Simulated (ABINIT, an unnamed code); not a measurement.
# Do two plane-wave codes agree on ZnS2 (Pa-3)?, part 2 of 2

Aim: repeat a many-body step on ZnS2 (Pa-3) in a second program.

ABINIT 10.8.3 and the unnamed code; LDA and many-body steps on it, plane waves. Known limits of the many-body steps: not at the basis limit; coarse k mesh.

So far. Step 4 (ABINIT, norm-conserving, Godby-Needs plasmon pole): The gap on the mesh goes from 1.64 eV to 2.68 eV, a correction of +1.04 eV. Step 5 (unnamed code, norm-conserving, Godby-Needs plasmon pole): Against G0W0 in ABINIT (2×2×2 mesh, 323 bands, screening to 176.9 eV, Godby-Needs plasmon pole), the gap moves by +0.045 eV.

**6. The unnamed code, PAW, contour deformation**

This step: G0W0 on LDA, plane waves, PAW.

The input, input.yaml:

```yaml
crystal:
  lattice:
    - [5.94543046, 0.0, 0.0]
    - [0.0, 5.94543046, 0.0]
    - [0.0, 0.0, 5.94543046]
  atoms:
    - { symbol: Zn, position: [0.5, 0.5, 0.0] }
    - { symbol: Zn, position: [0.5, 0.0, 0.5] }
    - { symbol: Zn, position: [0.0, 0.5, 0.5] }
    - { symbol: Zn, position: [0.0, 0.0, 0.0] }
    - { symbol: S, position: [0.10024639, 0.89975361, 0.39975361] }
    - { symbol: S, position: [0.89975361, 0.39975361, 0.10024639] }
    - { symbol: S, position: [0.39975361, 0.10024639, 0.89975361] }
    - { symbol: S, position: [0.60024639, 0.60024639, 0.60024639] }
    - { symbol: S, position: [0.89975361, 0.10024639, 0.60024639] }
    - { symbol: S, position: [0.10024639, 0.60024639, 0.89975361] }
    - { symbol: S, position: [0.60024639, 0.89975361, 0.10024639] }
    - { symbol: S, position: [0.39975361, 0.39975361, 0.39975361] }
kpoints:
  mp_grid: { grid: [2, 2, 2] }
hamiltonian:
  xc: lda
scf:
  occupations: { method: fixed }
gw:
  n_empty_bands: 259
  ecut_chi: 176.87
  qp_bands: [v2, c2]
  qp_kpoints: [[0.0, 0.0, 0.0]]
  screening: { model: contour_deformation }
```

The run is started by

```
$ dft run input.yaml --threads 16 --pin off --max-ram 29491MiB --backend cpu --events-out ev --progress --plain --runs-dir out
```

Numbers of over 12 decimals in the logs are rounded to 6 here.

The log of the run:

```text
[...]
Crystal: 12 atoms, lattice volume = 210.160 Å³
Basis set: ecut = 420 eV, 4067 PW (Γ)
Bands: 60, of which v1, the nominal top of the filled ones, is band 48 counted from 1 (47 counted from 0)
Symmetry: 24 space group operations
[...]
k-points: 4 of 8
[...]
SCF iter   1: F=—  HF=-19946.332267 eV  |F-HF|=—  |Δ(HF+E_count)|=         —  Δρ=6.79e-3  dr2=8.00e-2  ethr=1.77e-3  ⟨swp⟩=5.2  Hψ=939  notcnv=0  defer=34
[...]
SCF iter   7: F=-19946.305837 eV  HF=-19946.305837 eV  |F-HF|=1.80e-9  |Δ(HF+E_count)|=   1.91e-7  Δρ=2.95e-6  dr2=1.77e-8  ethr=1.04e-10  ⟨swp⟩=11.8  Hψ=931  notcnv=0
SCF 1 converged in 7 iterations: F = -19946.305837 eV  dr2 = 1.77e-8
[...]
NSCF: frozen V_eff on 4 k-points
G₀W₀ screening: q 1/4
[... further progress lines ...]
SCF converged after 7 iterations
Free energy (F): -19946.305837 eV
[...]
Internal energy: -19946.305837 eV  (E = F + TS)
E sigma→0 (E₀):  -19946.305837 eV
Fermi energy:    7.937155 eV
[...]
--- Band table (eV) ---
  k-point 0: bands = [... 44 lower, 7.2139, 7.2139, 7.9372, 7.9372, 9.5717, 10.0776, 10.7091, 10.7091, ... 8 higher]
  k-point 1: bands = [... 44 lower, 6.1030, 6.1030, 7.7150, 7.7150, 9.7446, 9.7446, 9.8002, 9.8002, ... 8 higher]
  k-point 2: bands = [... 44 lower, 6.2640, 6.2640, 6.2640, 6.2640, 9.6002, 9.6002, 9.6002, 9.6002, ... 8 higher]
  k-point 3: bands = [... 44 lower, 5.5703, 5.5703, 5.5703, 5.5703, 9.7672, 9.7672, 9.7672, 9.7672, ... 8 higher]
--- G₀W₀: contour deformation, 6 samples at zero and on the imaginary axis and 1 off it, 8 q-points, 259 empty bands' worth ---
[...]
0    47      7.9372   -21.7102     2.5325   -18.9695  0.7523     7.7284     7.7290  root
     0    48      7.9372   -21.7102     2.5325   -18.9695  0.7523     7.7284     7.7290  root
     0    49      9.5717    -8.6448    -4.3621   -13.8342  0.7559    10.4133    10.3990  root
     0    50     10.0776   -10.7043    -4.4689   -16.1628  0.7705    11.0860    11.0671  root
```

It took 17 s on 16 threads of Arm Neoverse V2, shared host; peak memory 1.4 GiB; 4 min of CPU time.

This step gave:

```
G0W0 gap on the points computed : 2.670 eV
starting gap on the mesh        : 1.635 eV
Z at the valence top            : 0.7523
Z at the conduction bottom      : 0.7559
k of the valence top            : 0, 0, 0
k of the conduction bottom      : 0, 0, 0
gap by the linearised equation  : 2.685 eV
```

Against G0W0 in ABINIT (2×2×2 mesh, 323 bands, screening to 176.9 eV, Godby-Needs plasmon pole), the gap moves by −0.007 eV.

**7. The unnamed code, norm-conserving, contour deformation**

This step: G0W0 on LDA, plane waves, norm-conserving pseudopotentials.

input.yaml: that of step 6 with these lines changed.

```diff
@@ -22,2 +22,3 @@
   xc: lda
+  pseudopotentials: { kind: nc, accuracy: standard }
 scf:
@@ -30 +31,4 @@
   screening: { model: contour_deformation }
+  pair_densities: pseudo
+basis:
+  ecutwfc: 816.34
```

The log of the run:

```text
[...]
Crystal: 12 atoms, lattice volume = 210.160 Å³
Basis set: ecut = 816.34 eV, 11067 PW (Γ)
Bands: 77, of which v1, the nominal top of the filled ones, is band 64 counted from 1 (63 counted from 0)
Symmetry: 24 space group operations
[...]
k-points: 4 of 8
[...]
k-point 3: bands = [... 60 lower, 6.7332, 6.7332, 6.7332, 6.7332, 10.9159, 10.9159, 10.9159, 10.9159, ... 9 higher]
[...]
0    63      9.0958   -18.5041     2.4314   -15.5091  0.7523     8.5274     8.5322  root
     0    64      9.0958   -18.5041     2.4314   -15.5091  0.7523     8.5274     8.5322  root
     0    65     10.7313    -6.9803    -4.3026   -11.7837  0.7543    11.2368    11.2321  root
     0    66     11.2143    -8.6448    -4.4305   -13.7792  0.7688    11.9264    11.9181  root
[key lines of the parts left out:]
SCF converged after 8 iterations
Free energy (F): -25148.777712 eV
Fermi energy:    9.095759 eV
```

Elapsed: 24 s, on 16 threads; peak memory 2.6 GiB; 5.9 min of CPU time.

Numbers from this step:

```yaml
g0w0_gap_on_the_points_computed: 2.700 eV
starting_gap_on_the_mesh: 1.636 eV
k_of_the_valence_top: 0, 0, 0
k_of_the_conduction_bottom: 0, 0, 0
gap_by_the_linearised_equation: 2.709 eV
```

Against G0W0 in the unnamed code (2×2×2 mesh, 307 bands, screening to 176.87 eV, contour deformation), the gap moves by +0.030 eV.

**8. Side by side**

Times are wall times on the hardware named with each run, good to a factor of about two. A run's time includes the screening step that it read.

| run | mesh | bands | screening cutoff (eV) | DFT gap (eV) | gap on the mesh (eV) | direct (eV) | ε∞ used | time |
| --- | --- | --- | --- | --- | --- | --- | --- | --- |
| ABINIT, norm-conserving, Godby-Needs plasmon pole | 2×2×2 | 323 | 176.9 | 1.640 | 2.677 | 2.677 | 9.60 | - |
| unnamed code, norm-conserving, Godby-Needs plasmon pole | 2×2×2 | 323 | 176.87 | 1.636 | 2.722 | - | 9.62 | 14 s |
| unnamed code, PAW, contour deformation | 2×2×2 | 307 | 176.87 | 1.635 | 2.670 | - | 9.60 | 17 s |
| unnamed code, norm-conserving, contour deformation | 2×2×2 | 323 | 176.87 | 1.636 | 2.700 | - | 9.62 | 24 s |

**9. Outcome**

| Item | Value |
| --- | --- |
| ABINIT, norm-conserving, Godby-Needs plasmon pole | 2.677 eV |
| unnamed code, norm-conserving, Godby-Needs plasmon pole | 2.722 eV |
| unnamed code, PAW, contour deformation | 2.670 eV |
| unnamed code, norm-conserving, contour deformation | 2.700 eV |
| known limits | not at the basis limit; coarse k mesh |

In words: unnamed code, norm-conserving, Godby-Needs plasmon pole lies +0.045 eV from ABINIT, norm-conserving, Godby-Needs plasmon pole; the starts differ by −0.004 eV and the shifts by +0.050 eV. The unnamed code, PAW, contour deformation lies −0.007 eV from ABINIT, norm-conserving, Godby-Needs plasmon pole; the starts differ by −0.005 eV and the shifts by −0.002 eV. The unnamed code solves the quasiparticle equation for its root while ABINIT linearises it; linearised, the unnamed code gives 2.685 eV, +0.008 eV from ABINIT. The unnamed code, norm-conserving, contour deformation lies +0.023 eV from ABINIT, norm-conserving, Godby-Needs plasmon pole; the starts differ by −0.004 eV and the shifts by +0.027 eV. The unnamed code solves the quasiparticle equation for its root while ABINIT linearises it; linearised, the unnamed code gives 2.709 eV, +0.032 eV from ABINIT. Rows with PAW differ in potentials and in the treatment of core-valence exchange; only pairs with norm-conserving files and the same frequency model test the programs themselves. The unnamed code builds its density on the GW mesh itself and its time holds the whole chain; ABINIT read a density from a denser mesh. Bands and cutoff are finite, so the gap is not at the basis limit. The miss can reach some tenths of an eV and take either sign; the mesh is an error of its own. In the G0W0 runs levels were corrected at 1 k point alone, so a gap called «on the mesh» is the least over those, and an edge elsewhere would be missed. A denser mesh or path gives a starting gap of 1.26 eV: the GW mesh misses a band edge, so its gaps are not the fundamental one. The 2×2×2 mesh is coarse for this cell (its supercell is 12 Å along the shortest edge). The RPA ε∞ on it, from the LDA start, is 9.62; such meshes misread the long-range screening, most where the gap is narrow.

[Paths, hosts, dates, memory and timing lines, banners, echoed tables and standing remarks are left out of the program output.]

[Logs are printed without paths, hosts, clocks, repeated set-up lines and the standing remarks that a program may print on its own settings, such as how far it seeks lower states.]

[Runs of the session that timed out or met a known fault of the program may be left out.]

[Hosts, paths, dates, database ids (printed as entryN), source tags and the programs' standing remarks are cut or masked in the printed files.]

[G0W0 gaps are taken among the corrected bands and points alone; a level outside them can change the order at an edge.]

[Where the unnamed code stands beside ABINIT at settings called matched, ABINIT's density can come from a denser mesh and the files from another edition; pairs whose starting gaps differed by over 0.03 eV were left out, so agreement reads better than it is.]
